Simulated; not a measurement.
## TiO2 (Rutile, P4_2/mnm): phonons and vibrational spectra

Wanted: phonon frequencies of TiO2 (Rutile, P4_2/mnm) and what follows from them.

Method: DFT PBE, scalar-relativistic, plane waves, PAW.

The experiments to compare with:

For TiO2, rutile (rutile TiO2, 300 K), “Phonon quarticity induced by changes in phonon-tracked hybridization during lattice expansion and its stabilization of rutile TiO2” (2015, arxiv:1502.04667) quotes earlier work: lattice constant a (a at 300 K) 4.592 Å [source and technique of the experimental lattice data not stated]; lattice constant c (c at 300 K) 2.958 Å [source and technique of the experimental lattice data not stated].

“Polaron-induced phonon localization and stiffening in rutile TiO2” (2016, arxiv:1612.05679) quotes from earlier work for TiO2, rutile (bulk crystal): band gap (experimental band gap, quoted) 3.03 eV [literature value quoted in passing in the theory discussion; measurement method and …].

Report form: the programs' logs are mostly left out.

### Step 1. The starting structure

The structure is tetragonal, space group P4_2/mnm (No. 136). Conventional cell: a = 4.592 Å, b = 4.592 Å, c = 2.957 Å, α = 90.00°, β = 90.00°, γ = 90.00°. Ti has 6 O at 1.95 to 1.98 Å nearest. Nearest to O lie 3 Ti at 1.95 to 1.98 Å. Farther neighbours and most contacts between anions are not listed.

### Step 2. Relaxation

The cell and atoms are relaxed, since residual forces and stress would shift the frequencies.

File input.yaml:

```yaml
crystal:
  lattice:
    - [4.5922, 0.0, 0.0]
    - [0.0, 4.5922, 0.0]
    - [0.0, 0.0, 2.9574]
  atoms:
    - { symbol: Ti, position: [0.0, 0.0, 0.0] }
    - { symbol: Ti, position: [0.5, 0.5, 0.5] }
    - { symbol: O, position: [0.30496, 0.30496, 0.0] }
    - { symbol: O, position: [0.19504, 0.80496, 0.5] }
    - { symbol: O, position: [0.69504, 0.69504, 0.0] }
    - { symbol: O, position: [0.80496, 0.19504, 0.5] }
kpoints:
  mp_grid: { grid: [6, 6, 8] }
hamiltonian:
  xc: pbe
scf:
  occupations: { method: gaussian, width: 0.02 }
output:
  forces: true
  stress: true
  eigenvalues: true
  write_density: true
  write_potential: true
  elf: true
  volumetric_format: npy
relax:
  adjacent_minimum: "off"
  f_tol: 0.005
  max_steps: 80
  cell: { stress_tol: 0.05 }
```

On the command line:

```
dft run input.yaml --threads 4 --pin off --max-ram 14336MiB --backend cpu --events-out ev --progress --plain --runs-dir out
```

It took 12 s on 4 threads of Arm Neoverse V1, shared host; peak memory 0.43 GiB; 47 s of CPU time.

Step by step:

| step | energy less that of the first step (eV) | largest force component (eV/Å) | pressure (GPa) | volume (Å³) |
| --- | --- | --- | --- | --- |
| 1 | 0.0000 | 0.0700 | 5.39 | 62.37 |
| 2 | -0.0179 | 0.0304 | 1.42 | 63.39 |
| 3 | -0.0181 | 0.0155 | -0.05 | 63.81 |
| 4 | -0.0181 | 0.0138 | -0.06 | 63.82 |
| 5 | -0.0182 | 0.0000 | 0.00 | 63.83 |
| 6* | -0.0260 | 0.0001 | 0.22 | 63.83 |
| 7 | -0.0257 | 0.0000 | 0.01 | 63.90 |
| 8* | -0.0260 | 0.0000 | 0.01 | 63.90 |

Relaxation steps marked * repeat the geometry before them on a plane-wave basis chosen anew for their cell, so energy and pressure can jump there.

Forces are held to the 16 operations that the run works with; a distortion that breaks them can't arise in this run.

| conventional cell, symmetrised | before | after | change |
| --- | --- | --- | --- |
| a (Å) | 4.592 | 4.643 | +1.1 % |
| b (Å) | 4.592 | 4.643 | +1.1 % |
| c (Å) | 2.957 | 2.964 | +0.2 % |
| volume (Å³/atom) | 10.39 | 10.65 | +2.5 % |

The relaxed structure:

```xyz
6
Lattice="4.6433 0.0000 0.0000 0.0000 4.6433 0.0000 0.0000 0.0000 2.9639" Properties=species:S:1:pos:R:3 pbc="T T T"
Ti    0.0000    0.0000    0.0000
Ti    2.3216    2.3216    1.4820
O     1.4168    1.4168    0.0000
O     0.9048    3.7384    1.4820
O     3.2265    3.2265    0.0000
O     3.7384    0.9048    1.4820
```

This step gave:

| Item | Value |
| --- | --- |
| pressure | 0.01168 GPa |
| gap on the k-mesh | 1.860 eV |
| volume per atom | 10.65 Å³ |
| direct gap on mesh | 1.860 eV |

Valence density in the ab plane at fractional z = 0.000, with atoms of Ti and O within 0.2 Å of it. It is the smooth field of the valence electrons, not physical close to the nuclei.

Ten even steps from '_' (0.04 × 1e0 e/Å³) to '@' (9.63 × 1e0 e/Å³), each cell a mean:
```
%%++..__________________::##
--..____________________..::
________________..::::..____
________________::****::____
________________::****::____
________________..::::..____
____________________________
______......________________
______--++--..______________
____..==##++..______________
____..--==--..______________
....__....________________..
**==..__________________..++
@@**..__________________--%%
```
Columns run along a (4.6 Å), rows up along b (4.6 Å). Atoms in or near the plane, at fractional coordinates: Ti at (0.00, 0.00), O at (0.31, 0.31), O at (0.69, 0.69).

ELF in the ab plane at fractional z = 0.000, with atoms of Ti and O within 0.2 Å of it. It is the smooth field of the valence electrons, not physical close to the nuclei.

Ten even steps from '_' (0.02) to '@' (0.80), each cell a mean:
```
--**==__________::==::::**++
**++..________==##@@%%==--**
::..________..##@@@@@@@@==::
____________--@@@@****@@%%::
____________::%%@@****@@@@==
______........++@@@@@@@@##::
____--++**++::::++%%@@##==__
__--%%@@@@@@**::..::--..____
..**@@@@##%%@@++..__________
..**@@%%==##@@**..__________
__--%%@@%%@@@@++..__________
++----%%@@@@%%--________..==
**##----****--________..++**
__**++__....__________::**--
```
Columns run along a (4.6 Å), rows up along b (4.6 Å). Atoms in or near the plane, at fractional coordinates: Ti at (0.00, 0.00), O at (0.31, 0.31), O at (0.69, 0.69).

Electrostatic potential energy in the ab plane at fractional z = 0.000, with atoms of Ti and O within 0.2 Å of it. With pseudopotentials it is smooth inside the atoms' cores, unlike the true potential.

Values in eV, 14 rows by 14 columns, each cell a mean:
```
-31 -27 -15   4  11  14  15  15  15  13   9  -3 -21 -29
-24 -18  -4   7  12  14  15  15  13   9   6   3 -10 -21
 -6  -1   6  10  13  14  14  13   1 -17 -19  -4   3  -3
  8   9  11  13  13  13  13   9 -18 -34 -34 -19   6   9
 13  13  13  14  13  12  12   8 -18 -34 -34 -17   9  13
 15  15  14  14  13  11  10   9  -2 -18 -18   1  13  15
 15  15  15  13  12  10  10   9   9   8   9  13  15  15
 15  15  13   2  -7  -2   8  10  10  12  13  14  15  15
 14  13   5 -22 -32 -25  -2  10  11  12  13  14  14  14
 11  11  -2 -30 -35 -32  -7  12  13  13  13  13  12  11
  3   5   2 -22 -30 -22   2  13  14  14  13  10   7   4
-18 -11   0   2  -2   5  13  15  14  13  11   6  -4 -15
-29 -24 -11   5  11  13  15  15  15  13   9  -1 -18 -27
-31 -29 -18   3  11  14  15  15  15  13   8  -6 -24 -31
```
Columns run along a (4.6 Å; values clipped at the 3rd and 97th percentile), rows up along b (4.6 Å). Atoms in or near the plane, at fractional coordinates: Ti at (0.00, 0.00), O at (0.31, 0.31), O at (0.69, 0.69).

In this step the volume went from 10.39 to 10.65 Å³/atom.

### Step 3. Tight relaxation

Phonons need a cell at rest on their own settings, so the relaxation is repeated with tight tolerances on forces and stress, using the mesh and the filling of the phonon run that follows.

input.yaml, the sections that differ from step 2:

```yaml
crystal:
  lattice:
    - [4.6432563643, 0.0, 0.0]
    - [0.0, 4.6432563643, 0.0]
    - [0.0, 0.0, 2.963903065]
  atoms:
    - { symbol: Ti, position: [0.0, 0.0, 0.0] }
    - { symbol: Ti, position: [0.5, 0.5, 0.5] }
    - { symbol: O, position: [0.3051283178, 0.3051283178, 0.0] }
    - { symbol: O, position: [0.1948716822, 0.8051283178, 0.5] }
    - { symbol: O, position: [0.6948716822, 0.6948716822, 0.0] }
    - { symbol: O, position: [0.8051283178, 0.1948716822, 0.5] }
scf:
  occupations: { method: fixed }
relax:
  adjacent_minimum: "off"
  f_tol: 0.001
  max_steps: 60
  cell: { stress_tol: 0.01 }
# kpoints, hamiltonian, output: as in step 2
```

It took 4.9 s on 4 threads; peak memory 0.42 GiB.

Little changed from the start: no atom moved by 0.005 Å and no cell edge by 0.1 %.

Numbers from this step:

| Item | Value |
| --- | --- |
| pressure | 0.003522 GPa |
| gap on the k-mesh | 1.859 eV |
| direct gap on mesh | 1.859 eV |

ELF in the ab plane at fractional z = 0.000, with atoms of Ti and O within 0.2 Å of it. It is the smooth field of the valence electrons, not physical close to the nuclei.

Values, 14 rows by 14 columns, each cell a mean:
```
0.30 0.56 0.38 0.05 0.03 0.02 0.02 0.08 0.24 0.34 0.23 0.18 0.54 0.49
0.56 0.45 0.16 0.04 0.04 0.02 0.05 0.34 0.62 0.73 0.68 0.36 0.32 0.54
0.19 0.10 0.05 0.05 0.04 0.03 0.15 0.60 0.79 0.80 0.80 0.73 0.36 0.18
0.04 0.03 0.04 0.04 0.03 0.05 0.27 0.72 0.78 0.54 0.52 0.80 0.68 0.23
0.04 0.03 0.03 0.03 0.04 0.06 0.25 0.69 0.77 0.54 0.54 0.80 0.73 0.34
0.03 0.02 0.05 0.10 0.15 0.13 0.15 0.47 0.73 0.77 0.78 0.79 0.62 0.24
0.02 0.07 0.26 0.48 0.56 0.43 0.20 0.19 0.47 0.69 0.72 0.60 0.34 0.08
0.05 0.32 0.65 0.79 0.80 0.76 0.56 0.20 0.15 0.25 0.27 0.15 0.05 0.02
0.11 0.50 0.78 0.77 0.61 0.72 0.76 0.43 0.13 0.06 0.05 0.03 0.02 0.02
0.10 0.50 0.80 0.69 0.36 0.61 0.80 0.56 0.15 0.04 0.03 0.04 0.04 0.03
0.08 0.26 0.68 0.79 0.69 0.77 0.79 0.48 0.10 0.03 0.04 0.05 0.04 0.05
0.45 0.32 0.31 0.68 0.80 0.78 0.65 0.26 0.05 0.03 0.04 0.05 0.16 0.38
0.50 0.59 0.32 0.26 0.50 0.50 0.32 0.07 0.02 0.03 0.03 0.10 0.45 0.56
0.08 0.50 0.45 0.08 0.10 0.11 0.05 0.02 0.03 0.04 0.04 0.19 0.56 0.30
```
Columns run along a (4.6 Å), rows up along b (4.6 Å). Atoms in or near the plane, at fractional coordinates: Ti at (0.00, 0.00), O at (0.31, 0.31), O at (0.69, 0.69).

Electrostatic potential energy in the ab plane at fractional z = 0.000, with atoms of Ti and O within 0.2 Å of it. With pseudopotentials it is smooth inside the atoms' cores, unlike the true potential.

Ten even steps from '_' (-35 eV) to '@' (15 eV), each cell a mean:
```
__..--##@@@@@@@@@@@@%%**::..
::--**%%@@@@@@@@@@%%%%##++::
++**%%@@@@@@@@@@##----**##**
%%%%@@@@@@@@@@%%--____--%%%%
@@@@@@@@@@@@@@%%--____--%%@@
@@@@@@@@@@@@@@%%**----##@@@@
@@@@@@@@@@@@%%%%%%%%%%@@@@@@
@@@@@@##++**%%%%@@@@@@@@@@@@
@@@@##::__..**@@@@@@@@@@@@@@
@@@@**______++@@@@@@@@@@@@@@
##%%##::__::##@@@@@@@@@@%%##
--==**##**##@@@@@@@@@@%%**--
..::==%%@@@@@@@@@@@@%%**--..
__..--##@@@@@@@@@@@@%%++::__
```
Columns run along a (4.6 Å; values clipped at the 3rd and 97th percentile), rows up along b (4.6 Å). Atoms in or near the plane, at fractional coordinates: Ti at (0.00, 0.00), O at (0.31, 0.31), O at (0.69, 0.69).

Valence density in the ab plane at fractional z = 0.000, with atoms of Ti and O within 0.2 Å of it. It is the smooth field of the valence electrons, not physical close to the nuclei.

Ten even steps from '0' (0.04 × 1e0 e/Å³) to '9' (9.63 × 1e0 e/Å³), each cell a mean:
```
85100000000027
31000000000012
00000000122100
00000000266200
00000000266200
00000000122100
00000000000000
00011100000000
00035310000000
00147510000000
00134310000000
11011000000001
64100000000015
96100000000038
```
Columns run along a (4.6 Å), rows up along b (4.6 Å). Atoms in or near the plane, at fractional coordinates: Ti at (0.00, 0.00), O at (0.31, 0.31), O at (0.69, 0.69).

The largest force component left is 0.40 meV/Å and the pressure is 0.004 GPa, within the tolerances set. The cell now holds 10.65 Å³/atom.

### Step 4. Linear response at the zone centre

The zone centre comes first: it holds the modes that light can see, as far as symmetry allows. No field response is asked.

File input.yaml:

```yaml
crystal:
  lattice:
    - [4.6434090544, 0.0, 0.0]
    - [0.0, 4.6434090544, 0.0]
    - [0.0, 0.0, 2.9638325147]
  atoms:
    - { symbol: Ti, position: [0.0, 0.0, 0.0] }
    - { symbol: Ti, position: [0.5, 0.5, 0.5] }
    - { symbol: O, position: [0.3051253062, 0.3051253062, 0.0] }
    - { symbol: O, position: [0.1948746938, 0.8051253062, 0.5] }
    - { symbol: O, position: [0.6948746938, 0.6948746938, 0.0] }
    - { symbol: O, position: [0.8051253062, 0.1948746938, 0.5] }
kpoints:
  mp_grid: { grid: [6, 6, 8] }
hamiltonian:
  xc: pbe
scf:
  occupations: { method: fixed }
output:
  eigenvalues: true
phonons:
  method: dfpt
```

Run time: 26 s. Hardware: 4 threads; peak memory 0.93 GiB; 97 s of CPU time.

Numbers from this step:

| Quantity | Value |
| --- | --- |
| sum-rule residual before enforcement | 1.42e-4 eV/Å² |
| point group | 4/mmm |
| highest optical mode at the zone centre (no LO-TO term) | 770.7 cm⁻¹ |
| lowest optical zone-centre mode | -107.2 cm⁻¹ |

Without the LO-TO term. Patterns of degenerate modes are one choice out of their space. Modes at Γ, with each element's share of the kinetic energy (negative means imaginary):

| mode | frequency (cm⁻¹) | symmetry | Ti % | O % |
| --- | --- | --- | --- | --- |
| 1 | -107.2 | A2u | 40 | 60 |
| 2 | -74.4 | Eu | 45 | 55 |
| 3 | -74.4 | Eu | 45 | 55 |
| 4 | -37.7 | B1u | 100 | 0 |
| 5 | 0.0 | acoustic | 60 | 40 |
| 6 | 0.0 | acoustic | 60 | 40 |
| 7 | 0.0 | acoustic | 60 | 40 |
| 8 | 150.1 | B1g | 0 | 100 |
| 9 | 354.6 | Eu | 43 | 57 |
| 10 | 354.6 | Eu | 43 | 57 |
| 11 | 356.0 | B1u | 0 | 100 |
| 12 | 417.3 | A2g | 0 | 100 |
| 13 | 429.0 | Eg | 0 | 100 |
| 14 | 429.0 | Eg | 0 | 100 |
| 15 | 469.2 | Eu | 52 | 48 |
| 16 | 469.2 | Eu | 52 | 48 |
| 17 | 566.7 | A1g | 0 | 100 |
| 18 | 770.7 | B2g | 0 | 100 |

Displacements in mode 1 (-107.2 cm⁻¹), the largest set to 1:
```
Ti1  0.00  0.00  0.67
Ti2  0.00  0.00  0.67
O3   0.00  0.00 -1.00
O4   0.00  0.00 -1.00
O5   0.00  0.00 -1.00
O6   0.00  0.00 -1.00
```

Displacements in mode 2 (-74.4 cm⁻¹), the largest set to 1:
```
Ti1  0.40 -0.14  0.00
Ti2  0.85 -0.76  0.00
O3  -0.86  0.58  0.00
O4  -1.00  0.77  0.00
O5  -0.86  0.58  0.00
O6  -1.00  0.77  0.00
```

Before it was imposed, the acoustic sum rule was missed by 1.4e-4 eV/Å². Small misses are needed for a sound result but don't prove that mesh and cutoff are converged. The lowest optical mode is imaginary, 107.2i cm⁻¹, so the energy falls along it.

### Step 5. Phonons on a q mesh

Stability and thermal properties need the whole zone. Linear response on a 2×2×4 q mesh gives force constants as far as a supercell of that size would.

Changes to input.yaml since step 4:

```diff
@@ -22 +22,9 @@
   method: dfpt
+  qmesh: [2, 2, 4]
+  temperatures: { t_max: 1000, t_step: 50 }
+  qpath:
+    path:
+      - [[0.0, 0.0, 0.0], [0.0, 0.5, 0.0], [0.5, 0.5, 0.0], [0.0, 0.0, 0.0], [0.0, 0.0, 0.5], [0.0, 0.5, 0.5], [0.5, 0.5, 0.5], [0.0, 0.0, 0.5]]
+      - [[0.0, 0.5, 0.0], [0.0, 0.5, 0.5]]
+      - [[0.5, 0.5, 0.0], [0.5, 0.5, 0.5]]
+    npoints: 10
```

Wall time 4.9 min (4 threads); peak memory 1.3 GiB; 19 min of CPU time.

This step gave:

```
sum-rule residual before enforcement                    : 4.76e-5 eV/Å²
lowest frequency on the path                            : -107.2 cm⁻¹
highest frequency on the path or at a solved wavevector : 770.7 cm⁻¹
lowest mode on the q mesh (acoustic modes at Γ apart)   : -107.2 cm⁻¹
```

(Continued in part 2 of 2.)

[Logs are printed without paths, hosts, clocks, repeated set-up lines and the standing remarks that a program may print on its own settings, such as how far it seeks lower states.]

[Hosts, paths, dates, database ids (printed as entryN), source tags and the programs' standing remarks are cut or masked in the printed files.]
